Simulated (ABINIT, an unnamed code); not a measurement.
# Excitons of LiF (P6_3mc): kernels and approximations, part 2 of 3

How far does the k mesh set the exciton binding of LiF (P6_3mc)?

ABINIT 10.8.3.22 (patched build) and the unnamed code; LDA and many-body steps on it, plane waves. Known limits of the many-body steps: not at the basis limit; coarse k mesh; bindings not settled in the k mesh.

So far. Step 5 (Excitons): The lowest state lies at 9.798 eV, 2.526 eV under the direct gap. Step 6 (Triplet (no exchange term)): The lowest triplet lies at 9.740 eV; without spin-orbit coupling triplets are dark, so no spectrum is read.

## 7. Beyond Tamm-Dancoff

Level of this step: Bethe-Salpeter equation on LDA with a scissors shift, plane waves, norm-conserving pseudopotentials (ABINIT).

Contents of run.abi:

```
acell 3*1.0 Angstrom
rprim 
  3.060939817494 -0.000000000024 0.000000000000
  -1.530469908727 2.650851641417 0.000000000000
  0.000000000000 0.000000000000 4.807324570000
ntypat 2
znucl 3 9
natom 4
typat 1 1 2 2
xred 
  0.333333333333 0.666666666667 0.381154260000
  0.666666666667 0.333333333333 0.881154260000
  0.333333333333 0.666666666667 0.993843740000
  0.666666666667 0.333333333333 0.493843740000
pp_dirpath "pseudos"
pseudos "Li.upf, F.upf"
ecut 36
ngkpt 3 3 2
nshiftk 1
shiftk 0 0 0
kptopt 1
chksymbreak 0
istwfk *1
occopt 1
irdwfk 1
optdriver 99
bs_calctype 1
mbpt_sciss 4.695 eV
bs_loband 5
nband 12
bs_exchange_term 1
bs_coulomb_term 11
bs_coupling 1
bs_algorithm 1
bs_freq_mesh 0 16 0.1 eV
zcut 0.15 eV
ecuteps 3.6
ecutwfn 18
inclvkb 2
irdscr 1
indata_prefix "in"
outdata_prefix "out"
tmpdata_prefix "tmp"
```

The run is started by

```console
$ abinit run.abi > log
```

Numbers of over 12 decimals in the logs are rounded to 6 here.

The log of the run:

```text
.Version 10.8.3.22 of ABINIT. v10.8.2 released Aug 2026.

 Symmetries : space group P6_3 m c (#186); Bravais hP (primitive hexag.)
[... echo of the input left out ...]
== DATASET  1 ==================================================================
-   mpi_nproc: 1, omp_nthreads: -1 (-1 if OMP is not activated)

--- !DatasetInfo
iteration_state: {dtset: 1, }
dimensions: {natom: 4, nkpt: 6, mband: 12, nsppol: 1, nspinor: 1, nspden: 1, mpw: 978, }
cutoff_energies: {ecut:  18.0, pawecutdg:  -1.0, }
electrons: {nelect:   2.00000000E+01, charge:   0.00000000E+00, occopt:   1.00000000E+00, tsmear:   1.00000000E-02, }

 Exciton: Calculation of dielectric properties by solving the Bethe-Salpeter equation
 in frequency domain and reciprocal space on a transitions basis set.
 Based on a program developed by L. Reining, V. Olevano, F. Sottile,
 S. Albrecht, and G. Onida. Incorporated in ABINIT by M. Giantomassi.

.Using double precision arithmetic ; gwpc =  8

[... cell and pseudopotentials left out ...]
--------------------------------------------------------------------------------

 ==== K-mesh for the wavefunctions ====
 Number of points in the irreducible wedge :     6
[... list of points left out ...]
 Together with 12 symmetry operations and time-reversal symmetry
 yields    18 points in the full Brillouin Zone.

 ==== Q-mesh for the screening function ====
 Number of points in the irreducible wedge :     6
[... list of points left out ...]
 Together with 12 symmetry operations and time-reversal symmetry
 yields    18 points in the full Brillouin Zone.

 vcoul_init : cutoff-mode = AUXILIARY_FUNCTION
 q-points for optical limit:   1
     1)      0.000010    0.000020    0.000030
 setmesh: FFT mesh size selected  =    18x   18x   30
[...]
q = (  0.000000  0.000000  1.445847) [r.l.u.]
 q = (  0.920606 -0.460303  0.000000) [r.l.u.]
 q = ( -0.000000  0.797268  0.000000) [r.l.u.]
 q = (  0.000000  0.000000  1.445847) [r.l.u.]
 Number of electrons calculated from density =   19.9578; Expected =   20.0000
 average of density, n =  0.075818
 r_s =    1.4657
 omega_plasma =   26.5609 [eV]

. Writing resonant excitonic Hamiltonian on file out_BSR; file size=   0.00 [Gb].
. Writing coupling excitonic Hamiltonian on file out_BSC; file size=   0.00 [Gb].
. Direct diagonalization of the full excitonic Hamiltonian, Matrix size= 432
. Using LAPACK sequential version to solve FHv = ev with H positive definite.
 First excitonic eigenvalue:    9.80 [eV].
 Last  excitonic eigenvalue:   17.84 [eV].

 GW  direct gap      12.32  0.00 [eV]
 EXC direct gap       9.80  0.00 [eV]
 EXC binding energy   2.53  0.00 [eV]

 Excitonic eigenvalues up to the GW energy gap [eV]
217 (  9.80  0.00)
218 (  9.92  0.00)
219 (  9.92  0.00)
[...]
235 ( 12.21  0.00)
236 ( 12.22  0.00)

 Macroscopic dielectric function:
 omega [eV] <KS_RPA_nlf>  <GW_RPA_nlf>  <BSE>
   0.0000   1.4287   0.0000   1.2978   0.0000   1.3930   0.0000
   0.1000   1.4287   0.0001   1.2979   0.0000   1.3930   0.0001
   0.2000   1.4288   0.0002   1.2979   0.0001   1.3931   0.0002
[...]
0.8000   1.4312   0.0010   1.2987   0.0003   1.3949   0.0007
   0.9000   1.4319   0.0011   1.2989   0.0003   1.3954   0.0008

 Writing KS-RPA macroscopic dielectric function without local fields to file: out_RPA_NLF_MDF
 Writing GW-RPA macroscopic dielectric function without local fields to file: out_GW_NLF_MDF
 Writing EXC Macroscopic dielectric function to file: out_EXC_MDF

== END DATASET(S) ==============================================================
================================================================================

 -outvars: echo values of variables after computation  --------
           etotal      0.0000000000E+00
            nband          12
             nkpt           6
          spgroup         186
 [... the other variables as echoed above ...]

 Calculation completed.
```

Numbers from this step:

```yaml
direct_gap_of_the_transition_levels: 12.32 eV
transitions_in_the_window: 216
lowest_state: 9.8 eV
binding_of_the_lowest_state_below_the_direct_gap: 2.524 eV
coulomb_term_of_one_mesh_cell: 2.494 eV
```

The binding is 1.0 times the screened Coulomb term of one mesh cell (2.49 eV), so it is not shown settled.

The lowest state lies at 9.800 eV, 2.524 eV under the direct gap.

The ε₂ has structure finer than the step of the table below, so its rows give means over 0.5 eV, whole bins alone (the curve runs from 0 to 15.9 eV). Peaks (eV: height): BSE 9.90: 4.14, 11.80: 3.83, 12.50: 1.83, 13.30: 1.82; no electron-hole interaction 12.40: 1.15, 14.80: 1.87, 15.70: 5.74; Kohn-Sham, no shift 7.80: 1.16, 10.10: 1.90, 11.10: 5.81, 13.60: 1.62.

Mean over the three Cartesian directions of q; broadening 0.15 eV; transition window only. Limits: finite bands, cutoff and mesh; coarse k mesh; exciton not shown settled in the k mesh. The ε₂ by photon energy; means over each step:

```tsv
photon energy (eV)	BSE	no electron-hole interaction	Kohn-Sham, no shift
0.5	4.5e-4	1.9e-4	5.9e-4
1.0	9.0e-4	3.8e-4	0.00121
1.5	0.00140	5.8e-4	0.00186
2.0	0.00191	7.8e-4	0.00256
2.5	0.00250	0.00101	0.00339
3.0	0.00315	0.00122	0.00432
3.5	0.00391	0.00148	0.00547
4.0	0.00478	0.00176	0.00690
4.5	0.00587	0.00206	0.00879
5.0	0.00721	0.00240	0.0114
5.5	0.00895	0.00279	0.0153
6.0	0.0113	0.00327	0.0221
6.5	0.0145	0.00378	0.0364
7.0	0.0193	0.00441	0.0875
7.5	0.0269	0.00517	0.598
8.0	0.0406	0.00612	0.544
8.5	0.0703	0.00732	0.125
9.0	0.164	0.00893	0.167
9.5	0.991	0.0111	0.775
10.0	2.54	0.0144	1.42
10.5	0.399	0.0197	1.48
11.0	0.299	0.0299	4.00
11.5	1.68	0.0581	1.08
12.0	1.85	0.267	0.520
12.5	1.31	0.833	0.389
13.0	1.13	0.171	0.409
13.5	1.19	0.129	1.03
14.0	0.386	0.420	1.11
14.5	0.396	1.26	0.373
15.0	0.267	1.32	0.0926
15.5	0.470	3.06	0.0414
```

## 8. RPA with local fields (no direct term)

Changes to run.abi since step 7:

```diff
@@ -31,6 +31,6 @@
 bs_exchange_term 1
-bs_coulomb_term 11
-bs_coupling 1
-bs_algorithm 1
-bs_freq_mesh 0 16 0.1 eV
+bs_coulomb_term 0
+bs_coupling 0
+bs_algorithm 2
+bs_freq_mesh 0 18 0.1 eV
 zcut 0.15 eV
@@ -40,2 +40,4 @@
 irdscr 1
+bs_haydock_niter 300
+bs_haydock_tol -0.02 0
 indata_prefix "in"
```

The run is started by

```console
$ abinit run.abi > log
```

The log of the run:

```text
.Version 10.8.3.22 of ABINIT. v10.8.2 released Aug 2026.

 Symmetries : space group P6_3 m c (#186); Bravais hP (primitive hexag.)
[... echo of the input left out ...]
== DATASET  1 ==================================================================
-   mpi_nproc: 1, omp_nthreads: -1 (-1 if OMP is not activated)

--- !DatasetInfo
iteration_state: {dtset: 1, }
dimensions: {natom: 4, nkpt: 6, mband: 12, nsppol: 1, nspinor: 1, nspden: 1, mpw: 978, }
cutoff_energies: {ecut:  18.0, pawecutdg:  -1.0, }
[...]
0.1000   1.4287   0.0001   1.2979   0.0000   1.2952   0.0000
   0.2000   1.4288   0.0002   1.2979   0.0001   1.2953   0.0001
[...]
0.8000   1.4312   0.0010   1.2987   0.0003   1.2960   0.0003
   0.9000   1.4319   0.0011   1.2989   0.0003   1.2962   0.0003

== END DATASET(S) ==============================================================
================================================================================

 -outvars: echo values of variables after computation  --------
           etotal      0.0000000000E+00
            nband          12
             nkpt           6
          spgroup         186
 [... the other variables as echoed above ...]

 Calculation completed.
```

Numbers from this step:

| Property | Result |
| --- | --- |
| direct gap of the transition levels | 12.32 eV |
| transitions in the window | 216 |

The ε₂ has structure finer than the step of the table below, so its rows give means over 0.5 eV, whole bins alone (the curve runs from 0 to 18 eV). Peaks (eV: height): BSE 12.50: 1.11, 14.80: 1.75, 15.80: 6.46; no electron-hole interaction 12.40: 1.15, 14.80: 1.87, 15.70: 5.74; Kohn-Sham, no shift 7.80: 1.16, 10.10: 1.90, 11.10: 5.81, 13.60: 1.62.

Mean over the three Cartesian directions of q; broadening 0.15 eV; transition window only. Limits: finite bands, cutoff and mesh; coarse k mesh. Table of ε₂ by photon energy; means over each step:

```tsv
photon energy (eV)	BSE	no electron-hole interaction	Kohn-Sham, no shift
0.5	1.8e-4	1.9e-4	5.9e-4
1.0	3.6e-4	3.8e-4	0.00121
1.5	5.6e-4	5.8e-4	0.00186
2.0	7.6e-4	7.8e-4	0.00256
2.5	9.7e-4	0.00101	0.00339
3.0	0.00119	0.00122	0.00432
3.5	0.00142	0.00148	0.00547
4.0	0.00171	0.00176	0.00690
4.5	0.00199	0.00206	0.00879
5.0	0.00233	0.00240	0.0114
5.5	0.00271	0.00279	0.0153
6.0	0.00313	0.00327	0.0221
6.5	0.00364	0.00378	0.0364
7.0	0.00425	0.00441	0.0875
7.5	0.00497	0.00517	0.598
8.0	0.00589	0.00612	0.544
8.5	0.00703	0.00732	0.125
9.0	0.00855	0.00893	0.167
9.5	0.0106	0.0111	0.775
10.0	0.0136	0.0144	1.42
10.5	0.0185	0.0197	1.48
11.0	0.0279	0.0299	4.00
11.5	0.0533	0.0581	1.08
12.0	0.235	0.267	0.520
12.5	0.786	0.833	0.389
13.0	0.165	0.171	0.409
13.5	0.116	0.129	1.03
14.0	0.338	0.420	1.11
14.5	1.05	1.26	0.373
15.0	1.19	1.32	0.0926
15.5	2.47	3.06	0.0414
16.0	3.30	2.53	0.0260
16.5	0.681	0.561	0.0184
17.0	0.532	0.483	0.0140
17.5	0.358	0.359	0.0110
```

## 9. Dielectric constant by perturbation theory

This step: unnamed code; DFT, LDA, linear response to an electric field, plane waves, PAW.

ε∞ sets how strongly the crystal screens. Perturbation theory gives it with local fields and without a sum over empty bands.

Contents of input.yaml:

```yaml
crystal:
  lattice:
    - [3.0609398175, 0.0, 0.0]
    - [-1.5304699087, 2.6508516414, 0.0]
    - [0.0, 0.0, 4.80732457]
  atoms:
    - { symbol: Li, position: [0.3333333333, 0.6666666667, 0.38115426] }
    - { symbol: Li, position: [0.6666666667, 0.3333333333, 0.88115426] }
    - { symbol: F, position: [0.3333333333, 0.6666666667, 0.99384374] }
    - { symbol: F, position: [0.6666666667, 0.3333333333, 0.49384374] }
kpoints:
  mp_grid: { grid: [9, 9, 4] }
hamiltonian:
  xc: lda
scf:
  occupations: { method: fixed }
dielectric: {}
```

The run is started by

```console
$ dft run input.yaml --threads 1 --pin off --max-ram 1382MiB --backend cpu --events-out ev --progress --plain --runs-dir out
```

The log of the run:

```text
Engine: dft, aarch64-unknown-linux-gnu
Pseudopotentials: kind: paw
Pseudopotential: Li, paw, valence charge 3, recommended cutoff 420 eV (normal), Li.paw
Pseudopotential: F, paw, valence charge 7, recommended cutoff 420 eV (normal), F.paw
Functional definition: SPW92
  exchange = slater_x
  correlation = pw_c
Crystal: 4 atoms, lattice volume = 39.007 Å³
[...]
site 1:
         0.97420   -0.00000    0.00000
        -0.00000    0.97420   -0.00000
[...]
site 2:
[...]
-0.00000    0.00000   -0.99215
    site 3:
        -0.97420    0.00000   -0.00000
         0.00000   -0.97420    0.00000
         0.00000   -0.00000   -0.99215
  Z* charge neutrality: 1.194e-5 e pre-enforcement
  k-mesh period / interband length: 19.2 Å / 0.78 Å = 24.62 at k = (0.0000, 0.0000, 0.0000), direct gap 7.604 eV — 14 or more, which is no proof of convergence
[key lines of the parts left out:]
SCF converged after 7 iterations
Free energy (F): -1997.189402 eV
Fermi energy:    -1.115779 eV
```

The job ended after 21 s (1 thread; peak memory 0.4 GiB).

The field response gives a mean ε∞ of 1.92, which the model screening below takes as its input.

## 10. Model screening

This step: ABINIT 10.8.3.22 (patched build); Bethe-Salpeter equation on LDA with a scissors shift, plane waves, norm-conserving pseudopotentials.

Changes to run.abi since step 8:

```diff
@@ -31,3 +31,3 @@
 bs_exchange_term 1
-bs_coulomb_term 0
+bs_coulomb_term 21
 bs_coupling 0
@@ -39,3 +39,4 @@
 inclvkb 2
-irdscr 1
+mdf_epsinf 1.92
+irdden 1
 bs_haydock_niter 300
```

The run is started by

```console
$ abinit run.abi > log
```

The log of the run:

```text
.Version 10.8.3.22 of ABINIT. v10.8.2 released Aug 2026.

 Symmetries : space group P6_3 m c (#186); Bravais hP (primitive hexag.)
[... echo of the input left out ...]
== DATASET  1 ==================================================================
-   mpi_nproc: 1, omp_nthreads: -1 (-1 if OMP is not activated)

--- !DatasetInfo
iteration_state: {dtset: 1, }
dimensions: {natom: 4, nkpt: 6, mband: 12, nsppol: 1, nspinor: 1, nspden: 1, mpw: 978, }
cutoff_energies: {ecut:  18.0, pawecutdg:  -1.0, }
[...]
0.1000   1.4287   0.0001   1.2979   0.0000   1.3879   0.0001
   0.2000   1.4288   0.0002   1.2979   0.0001   1.3880   0.0002
[...]
0.8000   1.4312   0.0010   1.2987   0.0003   1.3898   0.0007
   0.9000   1.4319   0.0011   1.2989   0.0003   1.3903   0.0008

== END DATASET(S) ==============================================================
================================================================================

 -outvars: echo values of variables after computation  --------
           etotal      0.0000000000E+00
            nband          12
             nkpt           6
          spgroup         186
 [... the other variables as echoed above ...]

 Calculation completed.
```

Numbers from this step:

```yaml
direct_gap_of_the_transition_levels: 12.32 eV
transitions_in_the_window: 216
coulomb_term_of_one_mesh_cell: 2.395 eV
```

The ε₂ has structure finer than the step of the table below, so its rows give means over 0.5 eV, whole bins alone (the curve runs from 0 to 18 eV). Peaks (eV: height): BSE 10.00: 3.89, 11.90: 3.96, 12.60: 1.83, 13.40: 1.89, 16.00: 0.853; no electron-hole interaction 12.40: 1.15, 14.80: 1.87, 15.70: 5.74; Kohn-Sham, no shift 7.80: 1.16, 10.10: 1.90, 11.10: 5.81, 13.60: 1.62.

Mean over the three Cartesian directions of q; broadening 0.15 eV; transition window only. Limits: finite bands, cutoff and mesh; coarse k mesh; exciton not shown settled in the k mesh. ε₂ against photon energy; means over each step:

```tsv
photon energy (eV)	BSE	no electron-hole interaction	Kohn-Sham, no shift
0.5	4.2e-4	1.9e-4	5.9e-4
1.0	8.9e-4	3.8e-4	0.00121
1.5	0.00133	5.8e-4	0.00186
2.0	0.00183	7.8e-4	0.00256
2.5	0.00238	0.00101	0.00339
3.0	0.00301	0.00122	0.00432
3.5	0.00371	0.00148	0.00547
4.0	0.00456	0.00176	0.00690
4.5	0.00555	0.00206	0.00879
5.0	0.00680	0.00240	0.0114
5.5	0.00839	0.00279	0.0153
6.0	0.0105	0.00327	0.0221
6.5	0.0134	0.00378	0.0364
7.0	0.0176	0.00441	0.0875
7.5	0.0242	0.00517	0.598
8.0	0.0355	0.00612	0.544
8.5	0.0588	0.00732	0.125
9.0	0.124	0.00893	0.167
9.5	0.540	0.0111	0.775
10.0	2.64	0.0144	1.42
10.5	0.566	0.0197	1.48
11.0	0.270	0.0299	4.00
11.5	1.04	0.0581	1.08
12.0	2.43	0.267	0.520
12.5	1.36	0.833	0.389
13.0	0.960	0.171	0.409
13.5	1.43	0.129	1.03
14.0	0.440	0.420	1.11
14.5	0.426	1.26	0.373
15.0	0.271	1.32	0.0926
15.5	0.421	3.06	0.0414
16.0	0.715	2.53	0.0260
16.5	0.365	0.561	0.0184
17.0	0.168	0.483	0.0140
17.5	0.0422	0.359	0.0110
```

## 11. Empty states on the mesh, 3×3×4 mesh, 26 bands

This step: DFT, LDA, plane waves, norm-conserving pseudopotentials.

Contents of run.abi:

```
acell 3*1.0 Angstrom
rprim 
  3.060939817494 -0.000000000024 0.000000000000
  -1.530469908727 2.650851641417 0.000000000000
  0.000000000000 0.000000000000 4.807324570000
ntypat 2
znucl 3 9
natom 4
typat 1 1 2 2
xred 
  0.333333333333 0.666666666667 0.381154260000
  0.666666666667 0.333333333333 0.881154260000
  0.333333333333 0.666666666667 0.993843740000
  0.666666666667 0.333333333333 0.493843740000
pp_dirpath "pseudos"
pseudos "Li.upf, F.upf"
ecut 36
ngkpt 3 3 4
nshiftk 1
shiftk 0.11 0.21 0.31
kptopt 3
chksymbreak 0
iscf -2
irdden 1
istwfk *1
nband 26
nbdbuf 4
tolwfr 1e-09
nstep 60
prtvol 0
indata_prefix "in"
outdata_prefix "out"
tmpdata_prefix "tmp"
```

The run is started by

```console
$ abinit run.abi > log
```

The log of the run:

```text
.Version 10.8.3.22 of ABINIT. v10.8.2 released Aug 2026.

 Symmetries : space group P6_3 m c (#186); Bravais hP (primitive hexag.)
[... echo of the input left out ...]
== DATASET  1 ==================================================================
-   mpi_nproc: 1, omp_nthreads: -1 (-1 if OMP is not activated)

--- !DatasetInfo
iteration_state: {dtset: 1, }
dimensions: {natom: 4, nkpt: 36, mband: 26, nsppol: 1, nspinor: 1, nspden: 1, mpw: 2731, }
cutoff_energies: {ecut:  36.0, pawecutdg:  -1.0, }
[...]
-0.10762   -0.10300    0.18864    0.33376    0.45582    0.55741    0.57297    0.61483
   0.61551    0.63230    0.72742    0.76621    0.83804    0.87358    0.93522    0.97987
   1.01717    1.05214
 prteigrs : prtvol=0 or 1, do not print more k-points.

== END DATASET(S) ==============================================================
================================================================================

 -outvars: echo values of variables after computation  --------
            nband          26
             nkpt          36
          spgroup         186
 [... the other variables as echoed above ...]

 Calculation completed.
```

This step gave:

```
gap                                                           : 7.936 eV
k of the valence top                                          : 0.0367, 0.07, 0.0775
k of the conduction bottom                                    : 0.0367, 0.07, 0.0775
least direct gap                                              : 7.936 eV
k points computed                                             : 36
lowest point of the top converged band, above the valence top : 26.57 eV
```

On this mesh the gap is 7.936 eV.

## 12. Denser, shifted k mesh (3×3×4)

This step: Bethe-Salpeter equation on LDA with a scissors shift, plane waves, norm-conserving pseudopotentials.

Changes to run.abi since step 11:

```diff
@@ -22,10 +22,23 @@
 chksymbreak 0
-iscf -2
+istwfk *1
+occopt 1
+irdwfk 1
+optdriver 99
+bs_calctype 1
+mbpt_sciss 4.695 eV
+bs_loband 5
+nband 12
+bs_exchange_term 1
+bs_coulomb_term 21
+bs_coupling 0
+bs_algorithm 2
+bs_freq_mesh 0 19 0.1 eV
+zcut 0.15 eV
+ecuteps 3
+ecutwfn 18
+inclvkb 2
+mdf_epsinf 1.92
 irdden 1
-istwfk *1
-nband 26
-nbdbuf 4
-tolwfr 1e-09
-nstep 60
-prtvol 0
+bs_haydock_niter 300
+bs_haydock_tol -0.02 0
 indata_prefix "in"
```

The run is started by

```console
$ abinit run.abi > log
```

The log of the run:

```text
.Version 10.8.3.22 of ABINIT. v10.8.2 released Aug 2026.

 Symmetries : space group P6_3 m c (#186); Bravais hP (primitive hexag.)
[... echo of the input left out ...]
== DATASET  1 ==================================================================
-   mpi_nproc: 1, omp_nthreads: -1 (-1 if OMP is not activated)

--- !DatasetInfo
iteration_state: {dtset: 1, }
dimensions: {natom: 4, nkpt: 36, mband: 12, nsppol: 1, nspinor: 1, nspden: 1, mpw: 980, }
cutoff_energies: {ecut:  18.0, pawecutdg:  -1.0, }
[...]
0.1000   1.4329   0.0001   1.3022   0.0000   1.3908   0.0001
   0.2000   1.4330   0.0002   1.3022   0.0001   1.3909   0.0002
[...]
0.8000   1.4353   0.0009   1.3030   0.0003   1.3926   0.0007
   0.9000   1.4360   0.0010   1.3032   0.0003   1.3930   0.0008

== END DATASET(S) ==============================================================
================================================================================

 -outvars: echo values of variables after computation  --------
           etotal      0.0000000000E+00
            nband          12
             nkpt          36
          spgroup         186
 [... the other variables as echoed above ...]

 Calculation completed.
```

Numbers from this step:

```
direct gap of the transition levels : 12.63 eV
transitions in the window           : 432
Coulomb term of one mesh cell       : 1.901 eV
```

[end of part 2 of 3]

[Paths, hosts, dates, memory and timing lines, banners, echoed tables and standing remarks are left out of the program output.]

[Logs are printed without paths, hosts, clocks, repeated set-up lines and the standing remarks that a program may print on its own settings, such as how far it seeks lower states.]

[Runs of the session that timed out or met a known fault of the program may be left out.]

[Hosts, paths, dates, database ids (printed as entryN), source tags and the programs' standing remarks are cut or masked in the printed files.]

[G0W0 gaps are taken among the corrected bands and points alone; a level outside them can change the order at an edge.]

[Where the unnamed code stands beside ABINIT at settings called matched, ABINIT's density can come from a denser mesh and the files from another edition; pairs whose starting gaps differed by over 0.03 eV were left out, so agreement reads better than it is.]
